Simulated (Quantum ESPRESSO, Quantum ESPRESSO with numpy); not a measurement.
# ZrO2 (Cubic zirconia) under biaxial strain, [111] free, part 3 of 3

How do the gap, the valleys and the masses of ZrO2 (Cubic zirconia) change in a film strained to its substrate, grown along [111]? The cell was relaxed beforehand at this level; its volume lies 2.5 % over that of the starting entry.

Quantum ESPRESSO 7.5; DFT PBE, scalar-relativistic, plane waves, SSSP efficiency pseudopotentials.

So far, gap (eV): step 4 (band edges, strain +0 %) 3.32; step 12 (strain 0.01) 3.30; step 14 (strain -0.015) 3.36; step 16 (strain 0.015) 3.30; step 18 (strain -0.02) 3.38.

The database entry behind the starting cell differs from later determinations by our own check (about 0.5 % short), so it need not match the best structure at ambient conditions.

## Step 20: Band edges, strain +2 %

Input file bands.in:

```
 &control
  verbosity = 'high'
    calculation='bands',
    prefix='x',
    outdir='./tmp',
    pseudo_dir='./pseudo',
 /
 &system
  nbnd = 21
    ibrav=0,
    nat=3,
    ntyp=2,
    ecutwfc=60.0,
    ecutrho=480.0,
    occupations='smearing',
    smearing='gaussian',
    degauss=0.001,
 /
 &electrons
  diago_full_acc = .true.
  diago_thr_init = 1.0d-9
    conv_thr=1.0d-10,
    mixing_beta=0.7,
    electron_maxstep=100,
 /
 ATOMIC_SPECIES
 Zr     91.2240  Zr.upf
 O      15.9990  O.upf
CELL_PARAMETERS angstrom
    -0.074202832    2.532613168    2.532613168
     2.532613168   -0.074202832    2.532613168
     2.532613168    2.532613168   -0.074202832
ATOMIC_POSITIONS crystal
 Zr     0.000000000   0.000000000   0.000000000
 O      0.252113595   0.252113595   0.252113595
 O      0.747886405   0.747886405   0.747886405
K_POINTS crystal
 212
   0.000000000  0.000000000  0.000000000 1
  -0.000094478  0.003224623  0.003224623 1
   0.003224623 -0.000094478  0.003224623 1
   0.003224623  0.003224623 -0.000094478 1
   0.002213347  0.002213347  0.004560306 1
  -0.002346959  0.002346959  0.000000000 1
   0.002213347  0.004560306  0.002213347 1
  -0.002346959  0.000000000  0.002346959 1
      [... 204 more points cut here ...]
```

On the command line:

```sh
OMP_NUM_THREADS=1 mpirun -n 4 pw.x -nk 4 -in bands.in > bands.out
```

Elapsed: 21 s, on 4 MPI ranks of Intel Xeon Platinum 8259CL at 2.50GHz (Skylake/Cascade Lake), shared host; peak memory 0.16 GiB.

Principal masses from central differences at 0.008 and 0.03 1/Å; none where several bands meet, where no mass tensor could be fitted or where the gap at the point is too small for a parabola; 0.04 and 0.08 1/Å away from Γ, extrapolated to zero step, since the plane-wave count jumps with k. Band extrema:

```
      band               point       k1       k2      k3  valleys in the zone  degeneracy  E - E_VBM (eV)  direct gap there (eV)  m1 (m_e)  m2 (m_e)  m3 (m_e)  DOS mass of one valley (m_e)  conductivity mass (m_e)  non-parabolicity (1/eV)
conduction                   Γ        0        0       0                    1           2           3.289                  3.778         -         -         -                             -                        -                        -
conduction         (0,0.5,0.5)        0      0.5     0.5                    3           1           3.708                  3.708      1.07      1.28      1.78                          1.35                     1.32                        -
conduction  (-0.26,-0.26,0.48)  -0.2622  -0.2622  0.4843                    6           1           3.833                  4.519      1.12      2.32      2.58                          1.89                     1.75                        -
   valence         (0,0.5,0.5)        0      0.5     0.5                    3           1               0                  3.708     0.278      3.13       3.4                          1.43                    0.712                        -
```

The gap is 3.289 eV, -34 meV against the first member of the series.

## Step 21: The series

This step: DFT PBE, scalar-relativistic, plane waves, SSSP efficiency pseudopotentials (Quantum ESPRESSO with numpy post-processing).

In-plane strain imposed, axis 111 free. Series, by row:

```
imposed strain  strain of the first free axis  strain of the second free axis  pressure (GPa)  volume (Å³/atom)  gap (eV)          VBM  CBM  electron conductivity mass (m_e)  hole conductivity mass (m_e)  next conduction valley above the bottom (eV)
         -0.02                         0.0257                               -             3.9             10.96     3.376  (0,0.5,0.5)    Γ                             0.928                         0.707                                        0.3535
        -0.015                        0.01896                               -            2.88                11     3.361  (0,0.5,0.5)    Γ                             0.926                         0.707                                        0.3738
         -0.01                        0.01247                               -            1.89             11.04     3.347  (0,0.5,0.5)    Γ                             0.922                         0.707                                        0.3952
        -0.005                        0.00612                               -            0.93             11.09     3.335  (0,0.5,0.5)    Γ                             0.922                         0.707                                        0.4179
             0                       -8.00e-5                               -           -0.01             11.13     3.324  (0,0.5,0.5)    Γ                               0.9                         0.704                                        0.4311
         0.005                       -0.00612                               -           -0.92             11.17     3.313  (0,0.5,0.5)    Γ                             0.936                         0.709                                         0.428
          0.01                       -0.01207                               -           -1.78             11.21     3.304  (0,0.5,0.5)    Γ                              0.95                         0.709                                        0.4249
         0.015                       -0.01784                               -           -2.64             11.26     3.296  (0,0.5,0.5)    Γ                             0.967                         0.708                                        0.4218
          0.02                       -0.02355                               -           -3.45              11.3     3.289  (0,0.5,0.5)    Γ                             0.988                         0.712                                        0.4188
```

## Step 22: Results

| Item | Value |
| --- | --- |
| strain -2 % | gap 3.376 eV, electron conductivity mass 0.928 mₑ |
| strain -1.5 % | gap 3.361 eV, electron conductivity mass 0.926 mₑ |
| strain -1 % | gap 3.347 eV, electron conductivity mass 0.922 mₑ |
| strain -0.5 % | gap 3.335 eV, electron conductivity mass 0.922 mₑ |
| strain +0 % | gap 3.324 eV, electron conductivity mass 0.9 mₑ |
| strain +0.5 % | gap 3.313 eV, electron conductivity mass 0.936 mₑ |
| strain +1 % | gap 3.304 eV, electron conductivity mass 0.95 mₑ |
| strain +1.5 % | gap 3.296 eV, electron conductivity mass 0.967 mₑ |
| strain +2 % | gap 3.289 eV, electron conductivity mass 0.988 mₑ |

What this shows: Under compression the gap changes by +26 meV for each per cent of compression (line through 5 points, worst residual 1 meV). Under tension the gap changes by -17 meV for each per cent of tension (line through 5 points, worst residual 1 meV). At small strain the free axis responds with -1.23 times the imposed strain. The structure type is kept, and no dislocations or phase changes relieve the strain. Masses in the series are curvatures where the edge is a single band and thermal averages where it is degenerate or crowded, so they are not all alike in kind. Semilocal functionals usually give gaps that are too small, and light masses that are too light along with them. Spin–orbit coupling is left out, which can shift and split bands of the heavier elements.

[Launcher and loader lines and one remark on files are left out of these logs.]

[Logs are printed without paths, hosts, clocks, repeated set-up lines and the standing remarks that a program may print on its own settings, such as how far it seeks lower states.]

[Hosts, paths, dates, database ids (printed as entryN), source tags and the programs' standing remarks are cut or masked in the printed files.]
